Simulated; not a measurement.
# HgI2 (model structure): what the settings do to the optical spectrum

Settings are changed, step by step, from a base run on HgI2 (model structure). The cell was made here by substitution or stacking, whether or not such a phase is known.

Calculated with an electronic-structure code; DFT, PBE, plane-wave PAW, default files, scalar-relativistic, independent-particle optical response without local fields.

## 1. Starting point

The cell holds 3 atoms: 1 Hg and 2 I. Cell: a = 4.240 Å, b = 4.240 Å, c = 30.469 Å, α = 90.0°, β = 90.0°, γ = 60.0°. All Cd replaced by Hg in a single layer of CdI2. Vacuum lies along c. The height across the vacuum is the one that the program set for its solve, not the one typed.

## 2. Relaxation

Spectra hang on bond lengths, so the cell is first brought to its minimum.

This step: DFT, PBE, plane-wave PAW, default files, scalar-relativistic, relaxation.

The input, input.yaml:

```yaml
crystal:
  lattice:
    - [4.23954616, 0.0, 0.0]
    - [2.11977308, 3.67155468, 0.0]
    - [0.0, 0.0, 19.42214369]
  atoms:
    - { symbol: Hg, position: [0.0, 0.0, 0.49998599] }
    - { symbol: I, position: [0.66666667, 0.66666667, 0.41415565] }
    - { symbol: I, position: [0.33333333, 0.33333333, 0.58584435] }
  periodic: [true, true, false]
kpoints:
  mp_grid: { grid: [7, 7, 1] }
scf:
  occupations: { method: fermi_dirac, width: 0.05 }
hamiltonian:
  xc: pbe
  pseudopotentials: { kind: paw }
output:
  forces: true
  stress: true
relax:
  f_tol: 0.02
  max_steps: 50
  cell: {}
```

On the command line:

```bash
$ dft run input.yaml --threads 4 --pin off --max-ram 8192MiB --backend cpu --events-out ev --progress --plain --runs-dir out
```

Numbers of over 12 decimals in the logs are rounded to 6 here.

Log:

```text
[...]
F+E_penalty+E_count = -28839.96116019 eV   max|allowed force component| = 2.265e-3 eV/Å   (the final SCF, on the basis selected at the relaxed cell)
  cell:  # Å, volume = 504.9294 Å³
    - [4.374415, 0.0, 0]
    - [2.187208, 3.788355, 0]
    - [0, 0, 30.469125]
  atoms:
    - { symbol: Hg, position: [0, 0.0, 0.318715] }
    - { symbol: I, position: [0.666667, 0.666667, 0.261602] }
    - { symbol: I, position: [0.333333, 0.333333, 0.375829] }
[key lines of the parts left out:]
SCF converged after 8 iterations
Free energy (F): -28839.961160 eV
Fermi energy:    -5.455352 eV
P = ½ c Tr σ = 0.0156 N/m
```

It took 4.1 s on 4 threads of AMD EPYC 9R45, shared host; peak memory 0.91 GiB; 14 s of CPU time.

With the open boundary the program solves in a cell lengthened to 30.5 Å along the normal; volumes below are of that cell.

The steps of the relaxation:

```csv
step,energy less that of the first step (eV),largest force component (eV/Å),volume (Å³)
1,0.0000,0.6882,474.27
2,-0.0777,0.3210,483.18
3,-0.1124,0.0637,491.34
4,-0.1183,0.0240,499.84
5,-0.1193,0.0022,504.93
6*,-0.1202,0.0023,504.93
```

Relaxation steps marked * repeat the geometry before them on a plane-wave basis chosen anew for their cell, so energy and pressure can jump there.

The run keeps the 12 symmetry operations that it works with, so distortions that break them were not tested.

```csv
cell as run,before,after,change
a (Å),4.240,4.374,+3.2 %
b (Å),4.240,4.374,+3.2 %
```

The atoms that moved most (Å, along periodic axes as changes of fractional coordinates times the final cell, across vacuum about the mean position):

```csv
atom,dx,dy,dz,length
I3,0.000,0.000,0.073,0.073
I2,0.000,0.000,-0.073,0.073
```

Final coordinates:

```cif
data_structure
_symmetry_space_group_name_H-M 'P 1'
_symmetry_Int_Tables_number 1
_cell_length_a 4.3744
_cell_length_b 4.3744
_cell_length_c 30.4691
_cell_angle_alpha 90.000
_cell_angle_beta 90.000
_cell_angle_gamma 60.000
_cell_volume 504.93
loop_
_atom_site_label
_atom_site_type_symbol
_atom_site_fract_x
_atom_site_fract_y
_atom_site_fract_z
_atom_site_occupancy
Hg1 Hg 0.00000 0.00000 0.31872 1
I2 I 0.66667 0.66667 0.26160 1
I3 I 0.33333 0.33333 0.37583 1
```

The relaxation ends with a largest force component of 0.0023 eV/Å.

## 3. Spectrum

The spectrum is a sum over vertical transitions between filled and empty bands at the fixed density, so many empty bands are needed.

This step: DFT, PBE, plane-wave PAW, default files, scalar-relativistic, independent-particle optical response without local fields.

The input, input.yaml:

```yaml
crystal:
  lattice:
    - [4.3744154509, 0.0, 0.0]
    - [2.1872077255, 3.7883549072, 0.0]
    - [0.0, 0.0, 18.48]
  atoms:
    - { symbol: Hg, position: [0.0, 0.0, 0.5] }
    - { symbol: I, position: [0.6666666667, 0.6666666667, 0.405832942] }
    - { symbol: I, position: [0.3333333333, 0.3333333333, 0.594167058] }
kpoints:
  mp_grid: { grid: [7, 7, 1] }
scf:
  occupations: { method: fixed }
hamiltonian:
  xc: pbe
  pseudopotentials: { kind: paw }
output:
  optics:
    e_range: [0, 12]
    de: 0.05
    sigma: 0.05
    nscf_kmesh: { grid: [12, 12, 1] }
    bands: { spectra_wanted_up_to: 12 }
```

Log:

```text
[...]
Crystal: 3 atoms, lattice volume = 306.248 Å³
Basis set: ecut = 420 eV, 6031 PW (Γ)
Bands: 33, of which v1, the nominal top of the filled ones, is band 27 counted from 1 (26 counted from 0)
[...]
k-points: 8 of 49
[...]
SCF 1 converged in 10 iterations: F = -28839.961186 eV  dr2 = 3.41e-13
[...]
SCF converged after 10 iterations
Free energy (F): -28839.961186 eV
[...]
Fermi energy:    -1.674113 eV
[...]
(head of the table of spectra)
# eps_inf(xx yy zz) = 3.452338 3.452338 3.021193
# eps_inf_bands = all
# eps_inf_summed_bands(xx yy zz) = 3.384930 3.384930 2.953672
# eps_inf_completed(xx yy zz) = 3.452338 3.452338 3.021193
# k_sum = mesh_cells
# eps2_relative_error = 0.0012
# eps_inf_relative_error = 0.0037
# f_sum_n_eff(xx yy zz) = 21.189095 21.189095 21.138674 of n_electrons = 54.000000
# f_sum_n_eff_momentum_only(xx yy zz) = 15.334904 15.334904 15.238238
# n_bands = 67
# n_bands_set_by = photon_energy
# valid_up_to_ev = 16.906965
# evaluated_top_ev = 132.450000
# all_electron_strengths = true
# band_completion = completed
# lanczos_steps = 11
# wanted_up_to_ev = 12.000000
# change_inside_cells = 0.0023 (estimated)
```

Elapsed: 13 s, on 4 threads; peak memory 1.3 GiB.

This step gave:

```
static polarisability along x                         : 3.606 Å
onset (0.5 % absorbance, or the direct gap if higher) : 1.986 eV
strongest absorbance peak                             : 3.002 eV
peak absorbance                                       : 23.11 %
least direct gap on the mesh                          : 1.590 eV
bands summed                                          : 67
spectra valid up to                                   : 16.91 eV
program's estimate of the k-sum error in Im epsilon   : 0.12 %
electrons in the f-sum                                : 21.19
```

The absorbance of the free sheet, E ∥ x or y has structure finer than the step of the table below, so its rows give means over 0.25 eV, whole bins alone (the curve runs from 0 to 12 eV). Peaks (eV: height): 3.000: 23.1, 5.200: 21.8, 6.400: 19.4, 6.600: 16.5, 7.050: 13.9, 8.400: 13.8, 10.100: 8.80.

The absorbance of the free sheet, E ∥ x or y by photon energy; means over each step:

```csv
photon energy (eV),"absorbance of the free sheet, E ∥ x or y (%)"
1.25,0
1.50,0.00602
1.75,0.165
2.00,0.520
2.25,2.77
2.50,5.62
2.75,5.96
3.00,17.6
3.25,9.24
3.50,6.94
3.75,6.47
4.00,6.34
4.25,5.99
4.50,2.57
4.75,2.94
5.00,8.20
5.25,16.5
5.50,9.23
5.75,7.82
6.00,7.12
6.25,12.0
6.50,16.6
6.75,10.6
7.00,12.0
7.25,10.4
7.50,7.80
7.75,6.17
8.00,7.25
8.25,11.4
8.50,11.8
8.75,10.1
9.00,8.97
9.25,7.41
9.50,7.04
9.75,6.67
10.00,7.85
10.25,7.45
10.50,6.76
10.75,6.38
11.00,6.32
11.25,5.76
11.50,5.54
11.75,6.85
```

## 4. Scissors of 0.5 eV

A scissors shift moves all empty bands up rigidly, as a cheap stand-in for the quasiparticle correction.

Changes to input.yaml since step 3:

```diff
@@ -21,2 +21,3 @@
     sigma: 0.05
+    scissors: 0.5
     nscf_kmesh: { grid: [12, 12, 1] }
```

Log:

```text
[...]
Crystal: 3 atoms, lattice volume = 306.248 Å³
Basis set: ecut = 420 eV, 6031 PW (Γ)
Bands: 33, of which v1, the nominal top of the filled ones, is band 27 counted from 1 (26 counted from 0)
[...]
k-points: 8 of 49
[...]
SCF 1 converged in 10 iterations: F = -28839.961186 eV  dr2 = 3.41e-13
[...]
SCF converged after 10 iterations
Free energy (F): -28839.961186 eV
[...]
Fermi energy:    -1.674113 eV
[...]
(head of the table of spectra)
# eps_inf(xx yy zz) = 3.189538 3.189538 2.830156
# eps_inf_bands = all
# eps_inf_summed_bands(xx yy zz) = 3.119497 3.119497 2.760255
# eps_inf_completed(xx yy zz) = 3.189538 3.189538 2.830156
# k_sum = mesh_cells
# eps2_relative_error = 0.0012
# eps_inf_relative_error = 0.0037
# f_sum_n_eff(xx yy zz) = 20.620924 20.620924 20.596296 of n_electrons = 54.000000
# f_sum_n_eff_momentum_only(xx yy zz) = 15.082054 15.082054 15.010902
# n_bands = 64
# n_bands_set_by = photon_energy
# valid_up_to_ev = 16.768638
# evaluated_top_ev = 131.900000
# all_electron_strengths = true
# band_completion = completed
# lanczos_steps = 13
# wanted_up_to_ev = 12.000000
# change_inside_cells = 0.0005 (estimated)
```

Wall time 14 s (4 threads); peak memory 1.3 GiB; 53 s of CPU time.

This step gave:

| Property | Result |
| --- | --- |
| static polarisability along x | 3.220 Å |
| onset (0.5 % absorbance, or the direct gap if higher) | 2.405 eV |
| strongest absorbance peak | 3.501 eV |
| peak absorbance | 25.80 % |
| least direct gap on the mesh | 2.090 eV |
| bands summed | 64 |
| spectra valid up to | 16.77 eV |
| electrons in the f-sum | 20.62 |

The absorbance of the free sheet has structure finer than the step of the table below, so its rows give means over 0.25 eV, whole bins alone (the curve runs from 0 to 12 eV). Peaks (eV: height): base run 3.000: 23.1, 5.200: 21.8, 6.400: 19.4, 6.600: 16.5, 7.050: 13.9, 8.400: 13.8, 10.100: 8.80; scissors of 0.5 eV 3.050: 7.50, 3.500: 25.8, 5.700: 23.3, 6.900: 20.6, 7.100: 17.6, 7.550: 14.7, 8.900: 14.5.

The runs together. Absorbance of the free sheet against photon energy; means over each step:

```csv
photon energy (eV),base run (%),scissors of 0.5 eV (%)
1.25,0,0
1.50,0.00602,0
1.75,0.165,0
2.00,0.520,0.00788
2.25,2.77,0.210
2.50,5.62,0.648
2.75,5.96,3.34
3.00,17.6,6.66
3.25,9.24,6.92
3.50,6.94,19.8
3.75,6.47,10.5
4.00,6.34,7.85
4.25,5.99,7.27
4.50,2.57,7.08
4.75,2.94,6.64
5.00,8.20,2.85
5.25,16.5,3.24
5.50,9.23,8.90
5.75,7.82,17.7
6.00,7.12,9.98
6.25,12.0,8.44
6.50,16.6,7.67
6.75,10.6,12.8
7.00,12.0,17.6
7.25,10.4,11.2
7.50,7.80,12.7
7.75,6.17,11.0
8.00,7.25,8.27
8.25,11.4,6.54
8.50,11.8,7.66
8.75,10.1,12.0
9.00,8.97,12.3
9.25,7.41,10.6
9.50,7.04,9.41
9.75,6.67,7.77
10.00,7.85,7.38
10.25,7.45,6.99
10.50,6.76,8.21
10.75,6.38,7.78
11.00,6.32,7.06
11.25,5.76,6.65
11.50,5.54,6.59
11.75,6.85,5.99
```

The static polarisability goes from 3.61 to 3.22 Å, the least direct gap goes from 1.59 to 2.09 eV, the onset goes from 1.99 to 2.41 eV and the strongest peak goes from 3.00 to 3.50 eV, at about the same cost.

## 5. Outcome

```json
{"static polarisability along x": "3.61 Å", "onset (0.5 % absorbance, or the direct gap if higher)": "1.99 eV", "strongest absorbance peak": "3.00 eV", "peak absorbance": "23.1 %"}
```

In words: The static polarisability moves in “scissors of 0.5 eV” (-11 %). In the base run the highest peak of the absorbance is 23.1 % of normally incident light, at 3.00 eV (E ∥ x, up to 12 eV). Excitons and phonon-assisted transitions are missing, and so are local fields; PBE gaps are as a rule too small, which pulls the onset down and the polarisability up, while the missing spin-orbit coupling works the other way with such heavy atoms. In the base run ε includes the program's bounded estimate of what the bands above those summed add. Spin-orbit coupling is left out although heavy atoms are present. In the base run the cell is 18.5 Å high, and the in-plane polarisability is (ε − 1) times that height over 4π; a run in another cell uses its own height.

[Logs are printed without paths, hosts, clocks, repeated set-up lines and the standing remarks that a program may print on its own settings, such as how far it seeks lower states.]

[Hosts, paths, dates, database ids (printed as entryN), source tags and the programs' standing remarks are cut or masked in the printed files.]
